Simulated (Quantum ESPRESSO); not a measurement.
**MnPd: spin spirals in supercells**

Wanted: E(q) of MnPd at simple fractions of a reciprocal vector.

Calculated with Quantum ESPRESSO 7.5; LDA; plane waves with GBRV 1.5 LDA potentials, no spin-orbit coupling, flat spiral in a supercell.

## 1. The starting structure

The structure is tetragonal, space group P4/mmm (No. 123). The conventional cell has a = 2.877 Å, b = 2.877 Å, c = 3.585 Å, α = 90.00°, β = 90.00°, γ = 90.00°. Mn has 8 Pd at 2.71 Å and 4 Mn at 2.88 Å nearest. Pd has 8 Mn at 2.71 Å and 4 Pd at 2.88 Å nearest. Farther neighbours are not listed.

As a file:

```cif
data_structure
_symmetry_space_group_name_H-M 'P 1'
_symmetry_Int_Tables_number 1
_cell_length_a 2.8770
_cell_length_b 2.8770
_cell_length_c 3.5850
_cell_angle_alpha 90.000
_cell_angle_beta 90.000
_cell_angle_gamma 90.000
_cell_volume 29.67
loop_
_atom_site_label
_atom_site_type_symbol
_atom_site_fract_x
_atom_site_fract_y
_atom_site_fract_z
_atom_site_occupancy
Mn1 Mn 0.00000 0.00000 0.00000 1
Pd2 Pd 0.50000 0.50000 0.50000 1
```

The cell comes from the Crystallography Open Database.

## 2. Parallel moments, one cell

File pw.in:

```
&CONTROL
  calculation = 'scf'
  prefix = 'pwscf'
  outdir = './tmp'
  pseudo_dir = './pseudo'
  disk_io = 'nowf'
/
&SYSTEM
  ibrav = 0
  nat = 2
  ntyp = 2
  ecutwfc = 34
  ecutrho = 238
  nbnd = 46
  occupations = 'smearing'
  smearing = 'fd'
  degauss = 0.00734986
  noncolin = .true.
  starting_magnetization(1) = 0.2333
  angle1(1) = 90
  angle2(1) = 0
  starting_magnetization(2) = 0
/
&ELECTRONS
  conv_thr = 2d-08
  electron_maxstep = 150
  mixing_beta = 0.3
/
ATOMIC_SPECIES
Mn     54.9380 mn_lda_v1.5.uspp.F.UPF
Pd    106.4200 pd_lda_v1.4.uspp.F.UPF
CELL_PARAMETERS bohr
   5.4367420605    0.0000000000    0.0000000000
   0.0000000000    5.4367420605    0.0000000000
   0.0000000000    0.0000000000    6.7746681568
ATOMIC_POSITIONS crystal
Mn      0.0000000000    0.0000000000    0.0000000000
Pd      0.5000000000    0.5000000000    0.5000000000
K_POINTS automatic
6 12 6 0 0 0
```

On the command line:

```bash
> OMP_NUM_THREADS=1 mpirun -n 4 pw.x -nk 4 -in pw.in > pw.out
```

The log of the run:

```text
Program PWSCF v.7.5 starts

     Message from routine setup:
     using ibrav=0 with symmetry is DISCOURAGED, use correct ibrav instead

     K-points division:     npool     =       4
     Subspace diagonalization in iterative solution of the eigenvalue problem:

     G-vector sticks info
     --------------------
     sticks:   dense  smooth     PW     G-vecs:    dense   smooth      PW
     Sum         561     325    109                12441     5341    1035

     Using Slab Decomposition

     bravais-lattice index     =            0
     lattice parameter (alat)  =       5.4367  a.u.
     unit-cell volume          =     200.2468 (a.u.)^3
     number of atoms/cell      =            2
     number of atomic types    =            2
     number of electrons       =        31.00
     number of Kohn-Sham states=           46
     kinetic-energy cutoff     =      34.0000  Ry
     charge density cutoff     =     238.0000  Ry
     scf convergence threshold =      2.0E-08
     mixing beta               =       0.3000
     number of iterations used =            8  plain     mixing
     Exchange-correlation=  SLA  PZ   NOGX NOGC
                           (   1   1   0   0   0   0   0)
     Noncollinear calculation without spin-orbit

     celldm(1)=   5.436742  celldm(2)=   0.000000  celldm(3)=   0.000000
     celldm(4)=   0.000000  celldm(5)=   0.000000  celldm(6)=   0.000000

     crystal axes: (cart. coord. in units of alat)
               a(1) = (   1.000000   0.000000   0.000000 )
               a(2) = (   0.000000   1.000000   0.000000 )
               a(3) = (   0.000000   0.000000   1.246090 )

     reciprocal axes: (cart. coord. in units 2 pi/alat)
               b(1) = (  1.000000  0.000000  0.000000 )
               b(2) = (  0.000000  1.000000  0.000000 )
               b(3) = (  0.000000  0.000000  0.802510 )

     PseudoPot. # 1 for Mn read from file:
     mn_lda_v1.5.uspp.F.UPF
     Pseudo is Ultrasoft + core correction, Zval = 15.0
     Generated by new atomic code, or converted to UPF format
     Using radial grid of  859 points,  6 beta functions with:
                l(1) =   0
                l(2) =   0
                l(3) =   1
                l(4) =   1
                l(5) =   2
                l(6) =   2
     Q(r) pseudized with  8 coefficients,  rinner =    0.950   0.950   0.950
                                                       0.950   0.950

     PseudoPot. # 2 for Pd read from file:
     pd_lda_v1.4.uspp.F.UPF
     Pseudo is Ultrasoft + core correction, Zval = 16.0
     Generated by new atomic code, or converted to UPF format
     Using radial grid of  887 points,  6 beta functions with:
                l(1) =   0
                l(2) =   0
                l(3) =   1
                l(4) =   1
                l(5) =   2
                l(6) =   2
     Q(r) pseudized with  8 coefficients,  rinner =    1.130   1.130   1.130
                                                       1.130   1.130

     atomic species   valence    mass     pseudopotential
     Mn               15.00    54.93800     Mn( 1.00)
     Pd               16.00   106.42000     Pd( 1.00)

      8 Sym. Ops., with inversion, found

   Cartesian axes

     site n.     atom                  positions (alat units)
         1        Mn     tau(   1) = (   0.0000000   0.0000000   0.0000000  )
         2        Pd     tau(   2) = (   0.5000000   0.5000000   0.6230448  )

     number of k points=   160  Fermi-Dirac smearing, width (Ry)=  0.0073

     Number of k-points >= 100: set verbosity='high' to print them.

     Dense  grid:    12441 G-vectors     FFT dimensions: (  27,  27,  36)

     Smooth grid:     5341 G-vectors     FFT dimensions: (  24,  24,  25)

     Check: negative core charge=   -0.000021
     Generating pointlists ...
     new r_m :   0.3888 (alat units)  2.1136 (a.u.) for type    1
     new r_m :   0.3888 (alat units)  2.1136 (a.u.) for type    2

     Initial potential from superposition of free atoms

     starting charge      29.9999, renormalised to      31.0000

     negative rho (up, down):  7.278E-02 0.000E+00

 ==============================================================================
     atom number    1 relative position :    0.0000   0.0000   0.0000
     charge :    13.758580  (integrated on a sphere of radius 0.389)
     magnetization :          3.174868    0.000000    0.000000
     magnetization/charge:    0.230755    0.000000    0.000000
     polar coord.: r, theta, phi [deg] :     3.174868   90.000000    0.000000

 ==============================================================================

 ==============================================================================
     atom number    2 relative position :    0.5000   0.5000   0.6230
     charge :    14.986729  (integrated on a sphere of radius 0.389)
     magnetization :          0.060256    0.000000    0.000000
     magnetization/charge:    0.004021    0.000000    0.000000
     polar coord.: r, theta, phi [deg] :     0.060256   90.000000    0.000000

 ==============================================================================
     Starting wfcs are   50 randomized atomic wfcs

     Self-consistent Calculation

     iteration #  1     ecut=    34.00 Ry     beta= 0.30
     Davidson diagonalization with overlap
     ethr =  1.00E-02,  avg # of iterations =  3.7

     negative rho (up, down):  7.222E-02 0.000E+00

     total energy              =    -408.90607903 Ry
     estimated scf accuracy    <       4.24711143 Ry

     total magnetization       =     2.43    -0.00    -0.00 Bohr mag/cell
     absolute magnetization    =     2.57 Bohr mag/cell

     iteration #  2     ecut=    34.00 Ry     beta= 0.30
     Davidson diagonalization with overlap
     ethr =  1.00E-02,  avg # of iterations =  2.0

     negative rho (up, down):  7.324E-02 0.000E+00

     total energy              =    -409.42471213 Ry
     estimated scf accuracy    <       4.03631499 Ry

     total magnetization       =     2.34    -0.00    -0.00 Bohr mag/cell
     absolute magnetization    =     2.38 Bohr mag/cell

     iteration #  3     ecut=    34.00 Ry     beta= 0.30
     Davidson diagonalization with overlap
     ethr =  1.00E-02,  avg # of iterations =  1.8

     negative rho (up, down):  7.342E-02 0.000E+00

     total energy              =    -409.94071538 Ry
     estimated scf accuracy    <       0.15236317 Ry

     total magnetization       =     3.88     0.00     0.00 Bohr mag/cell
     absolute magnetization    =     3.90 Bohr mag/cell

     [... further iterations left out ...]

     iteration #  9     ecut=    34.00 Ry     beta= 0.30
     Davidson diagonalization with overlap
     ethr =  5.33E-07,  avg # of iterations =  1.8

     negative rho (up, down):  7.424E-02 0.000E+00

     total energy              =    -409.97152832 Ry
     estimated scf accuracy    <       0.00003222 Ry

     total magnetization       =     4.27     0.00     0.00 Bohr mag/cell
     absolute magnetization    =     4.31 Bohr mag/cell

     iteration # 10     ecut=    34.00 Ry     beta= 0.30
     Davidson diagonalization with overlap
     ethr =  1.04E-07,  avg # of iterations =  1.6

     negative rho (up, down):  7.423E-02 0.000E+00

     total energy              =    -409.97153004 Ry
     estimated scf accuracy    <       0.00000393 Ry

     total magnetization       =     4.27    -0.00    -0.00 Bohr mag/cell
     absolute magnetization    =     4.32 Bohr mag/cell

     iteration # 11     ecut=    34.00 Ry     beta= 0.30
     Davidson diagonalization with overlap
     ethr =  1.27E-08,  avg # of iterations =  1.9

     negative rho (up, down):  7.423E-02 0.000E+00

     total energy              =    -409.97153059 Ry
     estimated scf accuracy    <       0.00000028 Ry

     total magnetization       =     4.27    -0.00    -0.00 Bohr mag/cell
     absolute magnetization    =     4.32 Bohr mag/cell

     iteration # 12     ecut=    34.00 Ry     beta= 0.30
     Davidson diagonalization with overlap
     ethr =  9.06E-10,  avg # of iterations =  2.2

     negative rho (up, down):  7.423E-02 0.000E+00

 ==============================================================================
     atom number    1 relative position :    0.0000   0.0000   0.0000
     charge :    13.563738  (integrated on a sphere of radius 0.389)
     magnetization :          3.771486   -0.000000   -0.000000
     magnetization/charge:    0.278057   -0.000000   -0.000000
     polar coord.: r, theta, phi [deg] :     3.771486   90.000000   -0.000000

 ==============================================================================

 ==============================================================================
     atom number    2 relative position :    0.5000   0.5000   0.6230
     charge :    14.376407  (integrated on a sphere of radius 0.389)
     magnetization :          0.362743   -0.000000   -0.000000
     magnetization/charge:    0.025232   -0.000000   -0.000000
     polar coord.: r, theta, phi [deg] :     0.362743   90.000000   -0.000000

 ==============================================================================

     End of self-consistent calculation

     Number of k-points >= 100: set verbosity='high' to print the bands.

     the Fermi energy is    16.4418 ev

!    total energy              =    -409.97153066 Ry
     estimated scf accuracy    <          9.9E-09 Ry
     smearing contrib. (-TS)   =      -0.00313792 Ry
     internal energy E=F+TS    =    -409.96839275 Ry

     The total energy is F=E-TS. E is the sum of the following terms:
     one-electron contribution =    -146.52029271 Ry
     hartree contribution      =      92.99412534 Ry
     xc contribution           =     -57.42984025 Ry
     ewald contribution        =    -299.01238514 Ry

     total magnetization       =     4.27     0.00    -0.00 Bohr mag/cell
     absolute magnetization    =     4.32 Bohr mag/cell

     convergence has been achieved in  12 iterations

=------------------------------------------------------------------------------=
   JOB DONE.
=------------------------------------------------------------------------------=
```

Run time: 49 s. Hardware: 4 MPI ranks of Arm Neoverse V1, shared host; peak memory 0.41 GiB.

Spin moment in the atom's sphere by atom:

```csv
atom,x (μB),y (μB),z (μB),size
Mn1,3.77,0.00,0.00,3.77
Pd2,0.36,0.00,0.00,0.36
```

Read from the output:

```yaml
smearing_term_ts: 0.04269 eV
magnetization: 4.274, 0, 0 μB
absolute_magnetization: 4.316 μB
final_state: ferromagnetic
```

## 3. One turn in 2 cells along the input cell's b

Neighbouring cells are turned by 180° in the xy plane; the cell holds 4 atoms.

File pw.in:

```
&CONTROL
  calculation = 'scf'
  prefix = 'pwscf'
  outdir = './tmp'
  pseudo_dir = './pseudo'
  disk_io = 'nowf'
/
&SYSTEM
  ibrav = 0
  nat = 4
  ntyp = 4
  ecutwfc = 34
  ecutrho = 238
  nbnd = 82
  occupations = 'smearing'
  smearing = 'fd'
  degauss = 0.00734986
  noncolin = .true.
  starting_magnetization(1) = 0.2333
  angle1(1) = 90
  angle2(1) = 0
  starting_magnetization(2) = 0.2333
  angle1(2) = 90
  angle2(2) = 180
  starting_magnetization(3) = 0
  starting_magnetization(4) = 0
/
&ELECTRONS
  conv_thr = 4d-08
  electron_maxstep = 150
  mixing_beta = 0.3
/
ATOMIC_SPECIES
Mn1    54.9380 mn_lda_v1.5.uspp.F.UPF
Mn2    54.9380 mn_lda_v1.5.uspp.F.UPF
Pd1   106.4200 pd_lda_v1.4.uspp.F.UPF
Pd2   106.4200 pd_lda_v1.4.uspp.F.UPF
CELL_PARAMETERS bohr
   5.4367420605    0.0000000000    0.0000000000
   0.0000000000   10.8734841211    0.0000000000
   0.0000000000    0.0000000000    6.7746681568
ATOMIC_POSITIONS crystal
Mn1     0.0000000000    0.0000000000    0.0000000000
Mn2     0.0000000000    0.5000000000    0.0000000000
Pd1     0.5000000000    0.2500000000    0.5000000000
Pd2     0.5000000000    0.7500000000    0.5000000000
K_POINTS automatic
6 6 6 0 0 0
```

The log of the run:

```text
     [... lines left out ...]
Program PWSCF v.7.5 starts
     [... lines left out ...]
     number of atoms/cell      =            4
     [... lines left out ...]
     number of electrons       =        62.00
     number of Kohn-Sham states=           82
     kinetic-energy cutoff     =      34.0000  Ry
     charge density cutoff     =     238.0000  Ry
     scf convergence threshold =      4.0E-08
     [... lines left out ...]
     Noncollinear calculation without spin-orbit
     [... lines left out ...]
      4 Sym. Ops. (no inversion) found
     [... lines left out ...]
     number of k points=    96  Fermi-Dirac smearing, width (Ry)=  0.0073
     [... lines left out ...]
     iteration # 14     ecut=    34.00 Ry     beta= 0.30
     [... lines left out ...]
     atom number    1 relative position :    0.0000   0.0000   0.0000
     [... lines left out ...]
     magnetization :          3.718016    0.000000   -0.000000
     [... lines left out ...]
     atom number    2 relative position :    0.0000   1.0000   0.0000
     [... lines left out ...]
     magnetization :         -3.718024   -0.000000   -0.000000
     [... lines left out ...]
     atom number    3 relative position :    0.5000   0.5000   0.6230
     [... lines left out ...]
     magnetization :          0.000003   -0.000000    0.000000
     [... lines left out ...]
     atom number    4 relative position :    0.5000   1.5000   0.6230
     [... lines left out ...]
     magnetization :          0.000003   -0.000000   -0.000000
     [... lines left out ...]
     the Fermi energy is    16.4243 ev
!    total energy              =    -819.96252929 Ry
     estimated scf accuracy    <          2.3E-09 Ry
     smearing contrib. (-TS)   =      -0.00462883 Ry
     [... lines left out ...]
     total magnetization       =    -0.00     0.00    -0.00 Bohr mag/cell
     absolute magnetization    =     7.94 Bohr mag/cell
     convergence has been achieved in  14 iterations
```

Run time: 2.5 min. Hardware: 4 MPI ranks; peak memory 0.72 GiB.

Spin moment in the atom's sphere by atom:

```csv
atom,x (μB),y (μB),z (μB),size
Mn1,3.72,0.00,0.00,3.72
Mn2,-3.72,0.00,0.00,3.72
Pd3,0.00,0.00,0.00,0.00
Pd4,0.00,0.00,0.00,0.00
```

This step gave:

* smearing term TS: 0.06298 eV
* magnetization: 0, 0, 0 μB
* absolute magnetization: 7.942 μB
* final state: antiferromagnetic

[end of part 1 of 2]

[Logs and program files are shortened in this print: banners, set-up blocks, solver, clock and traceback lines can be left out without a mark of their own.]

[Logs are printed without paths, hosts, clocks, repeated set-up lines and the standing remarks that a program may print on its own settings, such as how far it seeks lower states.]

[Hosts, paths, dates, database ids (printed as entryN), source tags and the programs' standing remarks are cut or masked in the printed files.]

[Where a cell is said to come from a database of computed structures, the database is the Materials Project.]
